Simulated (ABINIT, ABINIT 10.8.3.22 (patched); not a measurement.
# A GW run on AlAs (F-43m) in ABINIT, with inputs changed

Aim: change inputs of a GW run on AlAs (F-43m) and see what moves.

Calculated with ABINIT 10.8.3.22 (patched build); LDA and many-body steps on it, plane waves.

### 1. Set-up

Symmetry: F-43m, No. 216, cubic system. The conventional cell has a = 5.661 Å, b = 5.661 Å, c = 5.661 Å, α = 90.00°, β = 90.00°, γ = 90.00°. Nearest to Al lie 4 As at 2.45 Å. As has 4 Al at 2.45 Å nearest. Farther neighbours are not listed.

The cell and positions come from the Crystallography Open Database and are kept as given unless a step says otherwise.

### 2. Screening, 4×4×4 mesh, 43 bands, screening to 122.5 eV

This step: ABINIT 10.8.3.22 (patched build); RPA screening on LDA, plane waves, norm-conserving pseudopotentials.

The RPA dielectric matrix is built and inverted for each q.

run.abi reads:

```
acell 3*1.0 Angstrom
rprim 
  0.000000000000 2.830400000000 2.830400000000
  2.830400000000 0.000000000000 2.830400000000
  2.830400000000 2.830400000000 -0.000000000000
ntypat 2
znucl 13 33
natom 2
typat 1 2
xred 
  0.000000000000 0.000000000000 0.000000000000
  0.250000000000 0.250000000000 0.250000000000
pp_dirpath "pseudos"
pseudos "Al.upf, As.upf"
ecut 34
ngkpt 4 4 4
nshiftk 1
shiftk 0 0 0
kptopt 1
chksymbreak 0
istwfk *1
occopt 1
irdwfk 1
optdriver 3
nband 43
ecuteps 4.5
inclvkb 2
awtr 1
symchi 1
indata_prefix "in"
outdata_prefix "out"
tmpdata_prefix "tmp"
```

The run is started by

```
> abinit run.abi > log
```

What it wrote:

```text
.Version 10.8.3.22 of ABINIT. v10.8.2 released Aug 2026.

 Symmetries : space group F-4 3 m (#216); Bravais cF (face-center cubic)
[... echo of the input left out ...]
== DATASET  1 ==================================================================
-   mpi_nproc: 1, omp_nthreads: -1 (-1 if OMP is not activated)

--- !DatasetInfo
iteration_state: {dtset: 1, }
dimensions: {natom: 2, nkpt: 8, mband: 43, nsppol: 1, nspinor: 1, nspden: 1, mpw: 2914, }
cutoff_energies: {ecut:  34.0, pawecutdg:  -1.0, }
electrons: {nelect:   1.80000000E+01, charge:   0.00000000E+00, occopt:   1.00000000E+00, tsmear:   1.00000000E-02, }

 SCREENING: Calculation of the susceptibility and dielectric matrices

 Based on a program developped by R.W. Godby, V. Olevano, G. Onida, and L. Reining.
 Incorporated in ABINIT by V. Olevano, G.-M. Rignanese, and M. Torrent.
.Using double precision arithmetic ; gwpc =  8

[... cell and pseudopotentials left out ...]
--------------------------------------------------------------------------------

 ==== K-mesh for the wavefunctions ====
 Number of points in the irreducible wedge :     8
[... list of points left out ...]
 Together with 24 symmetry operations and time-reversal symmetry
 yields    64 points in the full Brillouin Zone.

 ==== Q-mesh for the screening function ====
 Number of points in the irreducible wedge :     8
[... list of points left out ...]
 Together with 24 symmetry operations and time-reversal symmetry
 yields    64 points in the full Brillouin Zone.

 setmesh: FFT mesh size selected  =    27x   27x   27
          total number of points  =        19683

 vcoul_init : cutoff-mode = AUXILIARY_FUNCTION
 q-points for optical limit:   1
     1)      0.000010    0.000020    0.000030

- screening: taking advantage of time-reversal symmetry
- Maximum band index for partially occupied states nbvw = 9
- Remaining bands to be divided among processors   nbcw = 34
- Number of bands treated by each node ~34

 Number of electrons calculated from density =   18.0000; Expected =   18.0000
 average of density, n =  0.058817
 r_s =    1.5952
 omega_plasma =   23.3941 [eV]

 calculating chi0 at frequencies [eV] :
  1    0.000000E+00    0.000000E+00
  2    0.000000E+00    2.339413E+01

--------------------------------------------------------------------------------
  q-point number  1        q = ( 0.000000, 0.000000, 0.000000) [r.l.u.]
--------------------------------------------------------------------------------
[... chi0 elements left out ...]
 For q-point:  0.000010 0.000020 0.000030
  dielectric constant =  15.6332
  dielectric constant without local fields =  17.5370

  Average fulfillment of the sum rule on Im[epsilon] for q-point    1 :     40.33  [%]
[... wings left out ...]
  q-point number  2        q = ( 0.250000, 0.000000, 0.000000) [r.l.u.]
--------------------------------------------------------------------------------
[... chi0 elements left out ...]
  Average fulfillment of the sum rule on Im[epsilon] for q-point    2 :     50.44  [%]

 [... 6 further q-points ...]
```

Elapsed: 34 s, on 1 MPI rank of Arm Neoverse N1, shared host; peak memory 0.19 GiB.

This step gave:

```yaml
eps_infinity_with_local_fields_on_this_mesh_along_the_program_s_q_direction: 15.63
the_same_without_local_fields: 17.54
plasma_frequency: 23.39 eV
plane_waves_in_the_screening_matrix: 137
```

Local fields lower ε∞ by 11 %. On a Γ-centred mesh this coarse the value itself is usually too large, while a short band sum pulls it down.

### 3. Base

The self-energy is evaluated for the states that the input lists, and the levels follow from it, in one-shot runs by the linearised quasiparticle equation.

This step: G0W0 on LDA, plane waves, norm-conserving pseudopotentials.

Edit run.abi of step 2 so:

```diff
@@ -23,8 +23,17 @@
 irdwfk 1
-optdriver 3
+optdriver 4
 nband 43
+gwcalctyp 0
+ecutsigx 34
+symsigma 1
+nkptgw 2
+kptgw 
+  0.0000000000 0.0000000000 0.0000000000
+  0.5000000000 0.5000000000 0.0000000000
+bdgw 
+  7 13
+  8 11
 ecuteps 4.5
-inclvkb 2
-awtr 1
-symchi 1
+irdscr 1
+ppmodel 1
 indata_prefix "in"
```

The run is started by

```
> abinit run.abi > log
```

What it wrote:

```text
.Version 10.8.3.22 of ABINIT. v10.8.2 released Aug 2026.

 Symmetries : space group F-4 3 m (#216); Bravais cF (face-center cubic)
[... echo of the input left out ...]
== DATASET  1 ==================================================================
-   mpi_nproc: 1, omp_nthreads: -1 (-1 if OMP is not activated)

--- !DatasetInfo
iteration_state: {dtset: 1, }
dimensions: {natom: 2, nkpt: 8, mband: 43, nsppol: 1, nspinor: 1, nspden: 1, mpw: 2914, }
cutoff_energies: {ecut:  34.0, pawecutdg:  -1.0, }
electrons: {nelect:   1.80000000E+01, charge:   0.00000000E+00, occopt:   1.00000000E+00, tsmear:   1.00000000E-02, }

 SIGMA: Calculation of the GW corrections

 Based on a program developped by R.W. Godby, V. Olevano, G. Onida, and L. Reining.
 Incorporated in ABINIT by V. Olevano, G.-M. Rignanese, and M. Torrent.
.Using double precision arithmetic ; gwpc =  8

[... cell and pseudopotentials left out ...]
--------------------------------------------------------------------------------

 ==== K-mesh for the wavefunctions ====
 Number of points in the irreducible wedge :     8
[... list of points left out ...]
 Together with 24 symmetry operations and time-reversal symmetry
 yields    64 points in the full Brillouin Zone.

 ==== Q-mesh for screening function ====
 Number of points in the irreducible wedge :     8
[... list of points left out ...]
 Together with 24 symmetry operations and time-reversal symmetry
 yields    64 points in the full Brillouin Zone.

 vcoul_init : cutoff-mode = AUXILIARY_FUNCTION
 q-points for optical limit:   1
     1)      0.000010    0.000020    0.000030
 setmesh: FFT mesh size selected  =    40x   40x   40
          total number of points  =        64000

 Number of electrons calculated from density =   18.0000; Expected =   18.0000
 average of density, n =  0.058817
 r_s =    1.5952
 omega_plasma =   23.3941 [eV]

 === KS Band Gaps ===
  >>>> For spin  1
   Minimum direct gap =   1.8347 [eV], located at k-point      :   0.0000  0.0000  0.0000
   Fundamental gap    =   1.3509 [eV], Top of valence bands at :   0.0000  0.0000  0.0000
                                       Bottom of conduction at :   0.5000  0.5000  0.0000
 SIGMA fundamental parameters:
 PLASMON POLE MODEL  1
 number of plane-waves for SigmaX                 2891
 number of plane-waves for SigmaC and W            137
 number of plane-waves for wavefunctions          2891
 number of bands                                    43
 number of independent spin polarizations            1
 number of spinorial components                      1
 number of k-points in IBZ                           8
 number of q-points in IBZ                           8
 number of symmetry operations                      24
 number of k-points in BZ                           64
 number of q-points in BZ                           64
 number of frequencies for dSigma/dE                 9
 frequency step for dSigma/dE [eV]                0.25
 number of omega for Sigma on real axis              0
 max omega for Sigma on real axis  [eV]           0.00
 zcut for avoiding poles [eV]                     0.10

 EPSILON^-1 parameters (SCR file):
 dimension of the eps^-1 matrix on file            137
 dimension of the eps^-1 matrix used               137
 number of plane-waves for wavefunctions          2891
 number of bands                                    43
 number of q-points in IBZ                           8
 number of frequencies                               2
 number of real frequencies                          1
 number of imag frequencies                          1

 matrix elements of self-energy operator (all in [eV])

 Perturbative Calculation

--- !SelfEnergy_ee
iteration_state: {dtset: 1, }
kpoint     : [   0.000,    0.000,    0.000, ]
spin       : 1
KS_gap     :    1.835
QP_gap     :    2.886
Delta_QP_KS:    1.051
data: !SigmaeeData |
     Band     E0 <VxcDFT>   SigX SigC(E0)      Z dSigC/dE  Sig(E)    E-E0       E
        7   3.709 -12.770 -15.317   1.892   0.784  -0.276 -13.283  -0.513   3.196
        8   3.709 -12.770 -15.317   1.892   0.784  -0.276 -13.283  -0.513   3.196
        9   3.709 -12.770 -15.317   1.892   0.784  -0.276 -13.283  -0.513   3.196
       10   5.544 -11.842  -7.656  -3.507   0.792  -0.263 -11.304   0.538   6.081
       11   7.973  -9.499  -4.835  -4.045   0.785  -0.274  -9.013   0.486   8.459
       12   7.973  -9.499  -4.835  -4.045   0.785  -0.274  -9.013   0.486   8.459
       13   7.973  -9.499  -4.835  -4.045   0.785  -0.274  -9.013   0.486   8.459

--- !SelfEnergy_ee
iteration_state: {dtset: 1, }
kpoint     : [   0.500,    0.500,    0.000, ]
spin       : 1
KS_gap     :    3.523
QP_gap     :    4.505
Delta_QP_KS:    0.982
data: !SigmaeeData |
     Band     E0 <VxcDFT>   SigX SigC(E0)      Z dSigC/dE  Sig(E)    E-E0       E
        8   1.536 -11.442 -14.619   2.360   0.770  -0.299 -12.071  -0.629   0.907
        9   1.536 -11.442 -14.619   2.360   0.770  -0.299 -12.071  -0.629   0.907
       10   5.060  -8.534  -4.576  -3.517   0.801  -0.249  -8.181   0.353   5.413
       11   5.922  -9.156  -5.076  -3.504   0.798  -0.253  -8.696   0.460   6.382

== END DATASET(S) ==============================================================
================================================================================

 -outvars: echo values of variables after computation  --------
           etotal      0.0000000000E+00
            nband          43
             nkpt           8
          spgroup         216
 [... the other variables as echoed above ...]

 Calculation completed.
```

Wall time 13 s (1 MPI rank); peak memory 0.19 GiB.

This step gave:

| Item | Value |
| --- | --- |
| G0W0 gap on the points computed | 2.217 eV |
| starting gap on the mesh | 1.351 eV |
| k of the valence top | 0, 0, 0 |
| k of the conduction bottom | 0.5, 0.5, 0 |
| Z at the valence top | 0.784 |
| Z at the conduction bottom | 0.801 |
| least direct G0W0 gap on the computed points | 2.885 eV |

The gap on the mesh goes from 1.35 eV to 2.22 eV, a correction of +0.87 eV.

### 4. Coulomb singularity

Edit run.abi of step 3 so:

```diff
@@ -38,2 +38,3 @@
 ppmodel 1
+gw_icutcoul 3
 indata_prefix "in"
```

The run is started by

```
> abinit run.abi > log
```

What it wrote:

```text
.Version 10.8.3.22 of ABINIT. v10.8.2 released Aug 2026.

 Symmetries : space group F-4 3 m (#216); Bravais cF (face-center cubic)
[... echo of the input left out ...]
== DATASET  1 ==================================================================
-   mpi_nproc: 1, omp_nthreads: -1 (-1 if OMP is not activated)

--- !DatasetInfo
iteration_state: {dtset: 1, }
dimensions: {natom: 2, nkpt: 8, mband: 43, nsppol: 1, nspinor: 1, nspden: 1, mpw: 2914, }
cutoff_energies: {ecut:  34.0, pawecutdg:  -1.0, }
electrons: {nelect:   1.80000000E+01, charge:   0.00000000E+00, occopt:   1.00000000E+00, tsmear:   1.00000000E-02, }

 SIGMA: Calculation of the GW corrections

 Based on a program developped by R.W. Godby, V. Olevano, G. Onida, and L. Reining.
 Incorporated in ABINIT by V. Olevano, G.-M. Rignanese, and M. Torrent.
.Using double precision arithmetic ; gwpc =  8

[... cell and pseudopotentials left out ...]
--------------------------------------------------------------------------------

 ==== K-mesh for the wavefunctions ====
 Number of points in the irreducible wedge :     8
[... list of points left out ...]
 Together with 24 symmetry operations and time-reversal symmetry
 yields    64 points in the full Brillouin Zone.

 ==== Q-mesh for screening function ====
 Number of points in the irreducible wedge :     8
[... list of points left out ...]
 Together with 24 symmetry operations and time-reversal symmetry
 yields    64 points in the full Brillouin Zone.

 vcoul_init : cutoff-mode = CRYSTAL
 q-points for optical limit:   1
     1)      0.000010    0.000020    0.000030
 setmesh: FFT mesh size selected  =    40x   40x   40
          total number of points  =        64000

 Number of electrons calculated from density =   18.0000; Expected =   18.0000
[...]
number of omega for Sigma on real axis              0
 max omega for Sigma on real axis  [eV]           0.00
 zcut for avoiding poles [eV]                     0.10

 EPSILON^-1 parameters (SCR file):
 dimension of the eps^-1 matrix on file            137
 dimension of the eps^-1 matrix used               137
 number of plane-waves for wavefunctions          2891
 number of bands                                    43
 number of q-points in IBZ                           8
 number of frequencies                               2
 number of real frequencies                          1
 number of imag frequencies                          1

 matrix elements of self-energy operator (all in [eV])

 Perturbative Calculation

--- !SelfEnergy_ee
iteration_state: {dtset: 1, }
kpoint     : [   0.000,    0.000,    0.000, ]
spin       : 1
KS_gap     :    1.835
QP_gap     :    2.876
Delta_QP_KS:    1.041
data: !SigmaeeData |
     Band     E0 <VxcDFT>   SigX SigC(E0)      Z dSigC/dE  Sig(E)    E-E0       E
        7   3.709 -12.770 -14.907   1.700   0.791  -0.264 -13.116  -0.345   3.363
        8   3.709 -12.770 -14.907   1.700   0.791  -0.264 -13.116  -0.345   3.363
        9   3.709 -12.770 -14.907   1.700   0.791  -0.264 -13.116  -0.345   3.363
[...]
--- !SelfEnergy_ee
iteration_state: {dtset: 1, }
kpoint     : [   0.500,    0.500,    0.000, ]
spin       : 1
KS_gap     :    3.523
QP_gap     :    4.500
Delta_QP_KS:    0.976
data: !SigmaeeData |
     Band     E0 <VxcDFT>   SigX SigC(E0)      Z dSigC/dE  Sig(E)    E-E0       E
[...]
10   5.060  -8.534  -4.576  -3.325   0.808  -0.237  -8.022   0.511   5.571
       11   5.922  -9.156  -5.076  -3.312   0.805  -0.242  -8.537   0.619   6.541

== END DATASET(S) ==============================================================
================================================================================

 -outvars: echo values of variables after computation  --------
           etotal      0.0000000000E+00
            nband          43
             nkpt           8
          spgroup         216
 [... the other variables as echoed above ...]

 Calculation completed.
```

It took 12 s on 1 MPI rank; peak memory 0.19 GiB.

Numbers from this step:

| Item | Value |
| --- | --- |
| G0W0 gap on the points computed | 2.208 eV |
| starting gap on the mesh | 1.351 eV |
| k of the valence top | 0, 0, 0 |
| k of the conduction bottom | 0.5, 0.5, 0 |
| Z at the valence top | 0.791 |
| Z at the conduction bottom | 0.808 |
| least direct G0W0 gap on the computed points | 2.876 eV |

Against G0W0 in ABINIT (4×4×4 mesh, 43 bands, screening to 122.5 eV, Godby-Needs plasmon pole), the gap moves by −0.009 eV.

### 5. The runs together

Times are wall times on 1 MPI rank of Arm Neoverse N1, shared host, good to a factor of about two. A run's time includes the screening step that it read.

| run | mesh | bands | screening cutoff (eV) | DFT gap (eV) | gap on the mesh (eV) | direct (eV) | ε∞ used | time |
| --- | --- | --- | --- | --- | --- | --- | --- | --- |
| base | 4×4×4 | 43 | 122.5 | 1.351 | 2.217 | 2.885 | 15.63 | 47 s |
| Coulomb singularity | 4×4×4 | 43 | 122.5 | 1.351 | 2.208 | 2.876 | 15.63 | 47 s |

### 6. Summary of results

```json
{
 "base": "2.217 eV",
 "Coulomb singularity": "2.208 eV",
 "known limits": "not at the basis limit; exchange with frozen shells missing; no spin-orbit coupling; coarse k mesh"
}
```

Coulomb singularity: −0.009 eV against base (keys changed: gw_icutcoul). Bands and cutoff are finite, so the gap is not at the basis limit. The miss can reach some tenths of an eV and take either sign; the mesh is an error of its own. In the G0W0 runs levels were corrected at 2 k points alone, so a gap called «on the mesh» is the least over those, and an edge elsewhere would be missed. The 4×4×4 mesh is coarse for this cell, which bears on the long-range parts of exchange and screening. The norm-conserving file of at least one element keeps a d shell over frozen s and p shells of the same row. Exchange with those shells is missing from the self-energy, an error of 0.3 to 0.9 eV in cases checked, whose sign depends on which edge lies on those atoms. The many-body steps are scalar-relativistic: spin-orbit coupling is not in them.

[Paths, hosts, dates, memory and timing lines, banners, echoed tables and standing remarks are left out of the program output.]

[Logs are printed without paths, hosts, clocks, repeated set-up lines and the standing remarks that a program may print on its own settings, such as how far it seeks lower states.]

[Runs of the session that timed out or met a known fault of the program may be left out.]

[Hosts, paths, dates, database ids (printed as entryN), source tags and the programs' standing remarks are cut or masked in the printed files.]

[G0W0 gaps are taken among the corrected bands and points alone; a level outside them can change the order at an edge.]

[Where the unnamed code stands beside ABINIT at settings called matched, ABINIT's density can come from a denser mesh and the files from another edition; pairs whose starting gaps differed by over 0.03 eV were left out, so agreement reads better than it is.]
